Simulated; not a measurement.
# V_La in LiLaO2 (P2_1/c), charge +1, part 2 of 3

Wanted: the geometry of V_La at charge +1 in LiLaO2 (P2_1/c), and the states that it brings. We take a cell of 64 host atoms with 1 La taken out.

Plane-wave PAW DFT, PBEsol and r2SCAN; relaxation and single points of a defect supercell at fixed charge in a uniform background.

So far. Step 2 (Geometry, PBEsol): After 80 cycles the residual stands at 0.47, against 1.5 at cycle 41 and a least value of 0.14. The cap of 80 cycles in the input ended the loop.

### 3. Relaxing the atoms

Level of this step: plane-wave PAW DFT, PBEsol; relaxation of all atoms of a defect supercell at fixed charge in a uniform background.

Each atom starts 0.05 Å or so off its site in a random direction. Forces are taken at one point at (¼, ¼, ¼). The cell holds 1 electron fewer than the neutral one, with a uniform background that keeps it neutral on the whole.

The mend: a small smearing, so that levels that cross can share an electron.

Input file qp1.relax_smeared/input.yaml:

```yaml
crystal:
  lattice:
    - [-7.10172383, 6.15869257, 5.67639954]
    - [4.55785073, -6.15869257, 5.72242795]
    - [7.10172383, 6.15869257, -5.67639954]
  atoms:
    - { symbol: Li, position: [0.33570452, 0.3238903, 0.34722589] }
    - { symbol: Li, position: [0.33570452, 0.8238903, 0.84722589] }
    - { symbol: Li, position: [0.83570452, 0.3238903, 0.84722589] }
    - { symbol: Li, position: [0.83570452, 0.8238903, 0.34722589] }
    - { symbol: Li, position: [0.02333559, 0.4261097, 0.26181421] }
    - { symbol: Li, position: [0.02333559, 0.9261097, 0.76181421] }
    - { symbol: Li, position: [0.52333559, 0.4261097, 0.76181421] }
    - { symbol: Li, position: [0.52333559, 0.9261097, 0.26181421] }
    - { symbol: Li, position: [0.16429548, 0.1761097, 0.65277411] }
    - { symbol: Li, position: [0.16429548, 0.6761097, 0.15277411] }
    - { symbol: Li, position: [0.66429548, 0.1761097, 0.15277411] }
    - { symbol: Li, position: [0.66429548, 0.6761097, 0.65277411] }
    - { symbol: Li, position: [0.47666441, 0.0738903, 0.73818579] }
    - { symbol: Li, position: [0.47666441, 0.5738903, 0.23818579] }
    - { symbol: Li, position: [0.97666441, 0.0738903, 0.23818579] }
    - { symbol: Li, position: [0.97666441, 0.5738903, 0.73818579] }
    - { symbol: La, position: [0.31346854, 0.49787746, 0.61403179] }
    - { symbol: La, position: [0.31346854, 0.99787746, 0.11403179] }
    - { symbol: La, position: [0.81346854, 0.49787746, 0.11403179] }
    - { symbol: La, position: [0.81346854, 0.99787746, 0.61403179] }
    - { symbol: La, position: [0.11615433, 0.25212254, 0.06559107] }
    - { symbol: La, position: [0.11615433, 0.75212254, 0.56559107] }
    - { symbol: La, position: [0.61615433, 0.25212254, 0.56559107] }
    - { symbol: La, position: [0.61615433, 0.75212254, 0.06559107] }
    - { symbol: La, position: [0.18653146, 0.00212254, 0.38596821] }
    - { symbol: La, position: [0.18653146, 0.50212254, 0.88596821] }
    - { symbol: La, position: [0.68653146, 0.00212254, 0.88596821] }
    - { symbol: La, position: [0.68653146, 0.50212254, 0.38596821] }
    - { symbol: La, position: [0.38384567, 0.24787746, 0.93440893] }
    - { symbol: La, position: [0.38384567, 0.74787746, 0.43440893] }
    - { symbol: La, position: [0.88384567, 0.24787746, 0.43440893] }
    - { symbol: La, position: [0.88384567, 0.74787746, 0.93440893] }
    - { symbol: O, position: [0.12729314, 0.05250471, 0.16469353] }
    - { symbol: O, position: [0.12729314, 0.55250471, 0.66469353] }
    - { symbol: O, position: [0.62729314, 0.05250471, 0.66469353] }
    - { symbol: O, position: [0.62729314, 0.55250471, 0.16469353] }
    - { symbol: O, position: [0.11218881, 0.19749529, 0.82478842] }
    - { symbol: O, position: [0.11218881, 0.69749529, 0.32478842] }
    - { symbol: O, position: [0.61218881, 0.19749529, 0.32478842] }
    - { symbol: O, position: [0.61218881, 0.69749529, 0.82478842] }
    - { symbol: O, position: [0.37270686, 0.44749529, 0.83530647] }
    - { symbol: O, position: [0.37270686, 0.94749529, 0.33530647] }
    - { symbol: O, position: [0.87270686, 0.44749529, 0.33530647] }
    - { symbol: O, position: [0.87270686, 0.94749529, 0.83530647] }
    - { symbol: O, position: [0.38781119, 0.30250471, 0.17521158] }
    - { symbol: O, position: [0.38781119, 0.80250471, 0.67521158] }
    - { symbol: O, position: [0.88781119, 0.30250471, 0.67521158] }
    - { symbol: O, position: [0.88781119, 0.80250471, 0.17521158] }
    - { symbol: O, position: [0.08328271, 0.18499896, 0.47130777] }
    - { symbol: O, position: [0.08328271, 0.68499896, 0.97130777] }
    - { symbol: O, position: [0.58328271, 0.18499896, 0.97130777] }
    - { symbol: O, position: [0.58328271, 0.68499896, 0.47130777] }
    - { symbol: O, position: [0.28630881, 0.06500104, 0.64828375] }
    - { symbol: O, position: [0.28630881, 0.56500104, 0.14828375] }
    - { symbol: O, position: [0.78630881, 0.06500104, 0.14828375] }
    - { symbol: O, position: [0.78630881, 0.56500104, 0.64828375] }
    - { symbol: O, position: [0.41671729, 0.31500104, 0.52869223] }
    - { symbol: O, position: [0.41671729, 0.81500104, 0.02869223] }
    - { symbol: O, position: [0.91671729, 0.31500104, 0.02869223] }
    - { symbol: O, position: [0.91671729, 0.81500104, 0.52869223] }
    - { symbol: O, position: [0.21369119, 0.43499896, 0.35171625] }
    - { symbol: O, position: [0.21369119, 0.93499896, 0.85171625] }
    - { symbol: O, position: [0.71369119, 0.43499896, 0.85171625] }
    - { symbol: O, position: [0.71369119, 0.93499896, 0.35171625] }
  supercell: [1, 1, 1]
  defects: [{ vacancy: 16 }]
total_charge: 1
basis:
  ecutwfc: 420
  xc_grid: 2
hamiltonian:
  xc: pbesol
kpoints:
  mp_grid: { grid: [1, 1, 1], shift: [0.25, 0.25, 0.25] }
scf:
  occupations: { method: fermi_dirac, width: 0.01 }
  max_iter: 80
output:
  forces: true
  charged_corrections:
    epsilon: [4.5, 4.58, 4.51]
    static_epsilon: [[20.94, 0.0, 1.74], [0.0, 19.87, 0.0], [1.74, 0.0, 23.55]]
relax:
  f_tol: 0.02
  max_steps: 80
  random_displacement: { amplitude: 0.05, seed: 2576 }
checkpoint:
  write: "../qp1.relax_smeared.run"
  compress: false
  write_wavefunctions: true
  write_every: 100000
```

Started as:

```
> dft run input.yaml --threads 4 --pin off --max-ram 14131MiB --backend cpu --events-out ev --progress --plain --runs-dir out
```

Numbers of over 12 decimals in the logs are rounded to 6 here.

What it wrote:

```text
[...]
Crystal: 63 atoms, lattice volume = 819.245 Å³
Basis set: ecut = 420 eV, 16015 PW (Γ), exchange–correlation on 150×128×150 points (8 copies of the dense FFT grid, shifted against one another)
Bands: 265, of which v1, the nominal top of the filled ones, is band 202 counted from 1 (201 counted from 0)
Symmetry: 1 space group operations
k-points: 1
[...]
SCF iter   1: F=—  HF=-113710.589828 eV  |F-HF|=—  |Δ(HF+E_count)|=         —  Δρ=3.27e-2  dr2=1.39e1  ethr=1.77e-3  ⟨swp⟩=7.0  Hψ=903  notcnv=0  defer=51
[...]
SCF iter  25: F=-113708.835506 eV  HF=-113708.835509 eV  |F-HF|=2.31e-6  |Δ(HF+E_count)|=   6.65e-7  Δρ=1.51e-5  dr2=2.66e-6  ethr=2.48e-9  ⟨swp⟩=3.0  Hψ=644  notcnv=0
SCF 1 converged in 25 iterations: F = -113708.835506 eV  dr2 = 2.66e-6
[...]
relax step   1: F+E_penalty+E_count = -113708.83550623 eV  Δ(F+E_penalty+E_count) = +0.000e0 eV  max|allowed force component| = 1.325e0 eV/Å  Δτ_max = 0.0000 Å  (25 SCF iters, dr2 threshold 1.00e-5 eV, accepted)
[... the SCF cycles and remarks between the steps are left out from here to the last step ...]
relax step   2: F+E_penalty+E_count = -113710.62389461 eV  Δ(F+E_penalty+E_count) = -1.788e0 eV  max|allowed force component| = 8.194e-1 eV/Å  Δτ_max = 0.1949 Å  (14 SCF iters, dr2 threshold 1.00e-4 eV, accepted)
relax step   3: F+E_penalty+E_count = -113711.28160795 eV  Δ(F+E_penalty+E_count) = -6.577e-1 eV  max|allowed force component| = 3.729e-1 eV/Å  Δτ_max = 0.2000 Å  (12 SCF iters, dr2 threshold 4.20e-5 eV, accepted)
relax step   4: F+E_penalty+E_count = -113711.47332416 eV  Δ(F+E_penalty+E_count) = -1.917e-1 eV  max|allowed force component| = 1.650e-1 eV/Å  Δτ_max = 0.1950 Å  (10 SCF iters, dr2 threshold 2.88e-5 eV, accepted)
relax step   5: F+E_penalty+E_count = -113711.55859555 eV  Δ(F+E_penalty+E_count) = -8.527e-2 eV  max|allowed force component| = 1.538e-1 eV/Å  Δτ_max = 0.2000 Å  (10 SCF iters, dr2 threshold 5.33e-6 eV, accepted)
relax step   6: F+E_penalty+E_count = -113711.58472069 eV  Δ(F+E_penalty+E_count) = -2.613e-2 eV  max|allowed force component| = 1.288e-1 eV/Å  Δτ_max = 0.1191 Å  (8 SCF iters, dr2 threshold 4.63e-6 eV, accepted)
relax step   7: F+E_penalty+E_count = -113711.60403750 eV  Δ(F+E_penalty+E_count) = -1.932e-2 eV  max|allowed force component| = 6.556e-2 eV/Å  Δτ_max = 0.1055 Å  (7 SCF iters, dr2 threshold 1.16e-5 eV, accepted)
relax step   8: F+E_penalty+E_count = -113711.62861173 eV  Δ(F+E_penalty+E_count) = -2.457e-2 eV  max|allowed force component| = 9.893e-2 eV/Å  Δτ_max = 0.2000 Å  (10 SCF iters, dr2 threshold 1.11e-6 eV, accepted)
relax step   9: F+E_penalty+E_count = -113711.63413113 eV  Δ(F+E_penalty+E_count) = -5.519e-3 eV  max|allowed force component| = 4.374e-2 eV/Å  Δτ_max = 0.0845 Å  (8 SCF iters, dr2 threshold 2.54e-6 eV, accepted)
relax step  10: F+E_penalty+E_count = -113711.63789931 eV  Δ(F+E_penalty+E_count) = -3.768e-3 eV  max|allowed force component| = 2.917e-2 eV/Å  Δτ_max = 0.0414 Å  (9 SCF iters, accepted)
relax step  11: F+E_penalty+E_count = -113711.64088419 eV  Δ(F+E_penalty+E_count) = -2.985e-3 eV  max|allowed force component| = 7.553e-2 eV/Å  Δτ_max = 0.1975 Å  (10 SCF iters, accepted)
relax step  12: F+E_penalty+E_count = -113711.64443040 eV  Δ(F+E_penalty+E_count) = -3.546e-3 eV  max|allowed force component| = 3.316e-2 eV/Å  Δτ_max = 0.0205 Å  (7 SCF iters, dr2 threshold 2.54e-6 eV, accepted)
relax step  13: F+E_penalty+E_count = -113711.64884364 eV  Δ(F+E_penalty+E_count) = -4.413e-3 eV  max|allowed force component| = 1.864e-2 eV/Å  Δτ_max = 0.0951 Å  (10 SCF iters, accepted)
relax step  14: F+E_penalty+E_count = -113711.64888277 eV  Δ(F+E_penalty+E_count) = -3.913e-5 eV  max|allowed force component| = 2.421e-2 eV/Å  Δτ_max = 0.0602 Å  (10 SCF iters, accepted)
SCF iter   1: F=—  HF=-113711.650028 eV  |F-HF|=—  |Δ(HF+E_count)|=         —  Δρ=8.02e-4  dr2=6.75e-3  ethr=1.93e-5  ⟨swp⟩=5.0  Hψ=636  notcnv=0  defer=54
[...]
SCF iter   9: F=-113711.649512 eV  HF=-113711.649512 eV  |F-HF|=3.29e-8  |Δ(HF+E_count)|=   2.15e-8  Δρ=1.69e-6  dr2=3.63e-8  ethr=2.48e-11  ⟨swp⟩=4.0  Hψ=704  notcnv=0
SCF 15 converged in 9 iterations: F = -113711.649512 eV  dr2 = 3.63e-8
relax step  15: F+E_penalty+E_count = -113711.64951204 eV  Δ(F+E_penalty+E_count) = -6.293e-4 eV  max|allowed force component| = 1.093e-2 eV/Å  Δτ_max = 0.0334 Å  (9 SCF iters, accepted)
NSCF: frozen V_eff on 1 k-points
the band table was solved once a step of the walk had ended and its energy, with any forces and stress, was formed, with the checks that follow a solve (1290 applications of the Hamiltonian). They found nothing against the state; [...]
SCF converged after 9 iterations
Free energy (F): -113711.649512 eV
[...]
Internal energy: -113711.639213 eV  (E = F + TS)
E sigma→0 (E₀):  -113711.644363 eV
Entropy (-TS):   -0.010299 eV (-0.163 meV/atom)
Fermi energy:    7.783432 eV
[...]
--- Forces (eV/Å), atoms counted from 1 ---
  atom   1  Li     0.00148090     0.00268362    -0.00036173
  atom   2  Li     0.00101301     0.00004615     0.00174671
  [... 4 atoms left out ...]
  atom   7  Li     0.00056567    -0.00076298    -0.00228144
  [... 25 atoms left out ...]
  atom  33  O     -0.00065295     0.00000247     0.00173138
  [... 5 atoms left out ...]
  atom  39  O     -0.00143535     0.00050034    -0.00222398
  atom  40  O     -0.00296504    -0.00434034     0.00098520
  [... 4 atoms left out ...]
  atom  45  O     -0.00384982    -0.00137951     0.00096704
  [... 2 atoms left out ...]
  atom  48  O     -0.00422687     0.00450818    -0.00068452
  [... 7 atoms left out ...]
  atom  56  O     -0.00014304     0.00134582    -0.00045422
  [... 3 atoms left out ...]
  atom  60  O     -0.00362363    -0.00117538    -0.00208282
  [... 3 atoms left out ...]
  max |Σ_I F_I| component: 1.88e-5 eV/Å
--- Charged-cell corrections in eV (Makov–Payne, q = +1.000 e, ε = [[20.940, 0.000, 1.740], [0.000, 19.870, 0.000], [1.740, 0.000, 23.550]]) ---
  F (periodic)     = -113711.649512  (uncorrected; the corrections below are reported, never added to it)
  E_corr1          = +0.103348  (monopole, q²α_M/2ε̄L, of the cell on which ε is isotropic)
  F Makov-Payne    = -113711.546164  (F + E_corr1; no measured alignment; for a localised charge, not one spread in a band: unchecked)
  no potential alignment in this run, which stands beside a crystal: run the host's input off dft write-host-input, and read the two finished runs by dft place-levels (neither reads a slab, a wire or a sheet, whose cell leaves a vacuum)
--- Band table (eV) ---
[...]
--- Relaxed structure (15 steps of the walk, 15 accepted, 0 SCFs on fresh bases) ---
  F+E_penalty+E_count = -113711.64951204 eV   max|allowed force component| = 1.093e-2 eV/Å
  atoms:
    - { symbol: Li, position: [0.312276, 0.328284, 0.363970] }
    - { symbol: Li, position: [0.337521, 0.808074, 0.837172] }
    [... 4 atoms left out ...]
    - { symbol: Li, position: [0.442935, 0.457617, 0.712344] }
    [... 25 atoms left out ...]
    - { symbol: O, position: [0.109238, 0.567595, 0.672617] }
    [... 5 atoms left out ...]
    - { symbol: O, position: [0.629249, 0.710101, 0.837608] }
    - { symbol: O, position: [0.377229, 0.452118, 0.852455] }
    [... 4 atoms left out ...]
    - { symbol: O, position: [0.391174, 0.829859, 0.685150] }
    [... 2 atoms left out ...]
    - { symbol: O, position: [0.053934, 0.136368, 0.457334] }
    [... 7 atoms left out ...]
    - { symbol: O, position: [0.428774, 0.318198, 0.524531] }
    [... 3 atoms left out ...]
    - { symbol: O, position: [0.195738, 0.428481, 0.327480] }
    [... 3 atoms left out ...]
```

The job ended after 3.1 min (4 threads of Arm Neoverse V1, shared host; peak memory 1.6 GiB).

The steps of the relaxation:

| step | energy less that of the first step (eV) | largest force component (eV/Å) |
| --- | --- | --- |
| 1 | 0.0000 | 1.3254 |
| 2 | -1.7884 | 0.8194 |
| 3 | -2.4461 | 0.3729 |
| 4 | -2.6378 | 0.1650 |
| 5 | -2.7231 | 0.1538 |
| 6 | -2.7492 | 0.1288 |
| 7 | -2.7685 | 0.0656 |
| 8 | -2.7931 | 0.0989 |
| 9 | -2.7986 | 0.0437 |
| 10 | -2.8024 | 0.0292 |
| 11 | -2.8054 | 0.0755 |
| 12 | -2.8089 | 0.0332 |
| 13 | -2.8133 | 0.0186 |
| 14 | -2.8134 | 0.0242 |
| 15 | -2.8140 | 0.0109 |

The atoms that moved most (Å, from the sites as typed, ahead of the random displacement, the mean shift of all atoms taken out):

| atom | dx | dy | dz | length |
| --- | --- | --- | --- | --- |
| Li7 | 0.357 | -0.993 | 0.000 | 1.055 |
| Li12 | -0.133 | -0.084 | -0.633 | 0.652 |
| Li5 | -0.175 | 0.018 | -0.472 | 0.504 |
| Li4 | 0.108 | 0.069 | 0.425 | 0.444 |
| O48 | -0.119 | 0.033 | -0.370 | 0.390 |
| Li1 | 0.299 | -0.068 | -0.208 | 0.370 |
| O33 | 0.247 | -0.155 | -0.066 | 0.299 |
| O62 | -0.113 | 0.167 | 0.125 | 0.237 |

The largest force component ends at 0.0109 eV/Å, within the tolerance of 0.02 eV/Å. The energy fell by 2.81 eV, counted from the randomly displaced start.

Neighbours of the ideal centre at the end:

| atom | distance (Å) |
| --- | --- |
| Li7 | 1.701 |
| O56 | 2.605 |
| O60 | 2.620 |
| Li1 | 2.627 |
| O45 | 2.679 |
| O39 | 2.679 |
| O40 | 2.688 |
| O33 | 2.779 |
| O48 | 2.827 |

[end of part 2 of 3]

[Logs are printed without paths, hosts, clocks, repeated set-up lines and the standing remarks that a program may print on its own settings, such as how far it seeks lower states.]

[Hosts, paths, dates, database ids (printed as entryN), source tags and the programs' standing remarks are cut or masked in the printed files.]

[A defect's name tells the site on which it was built; relaxed atoms can leave that site.]

[For some hosts the program warned that the k-mesh of the response run may be too coarse for force constants and the static dielectric constant; such warnings are not shown here.]
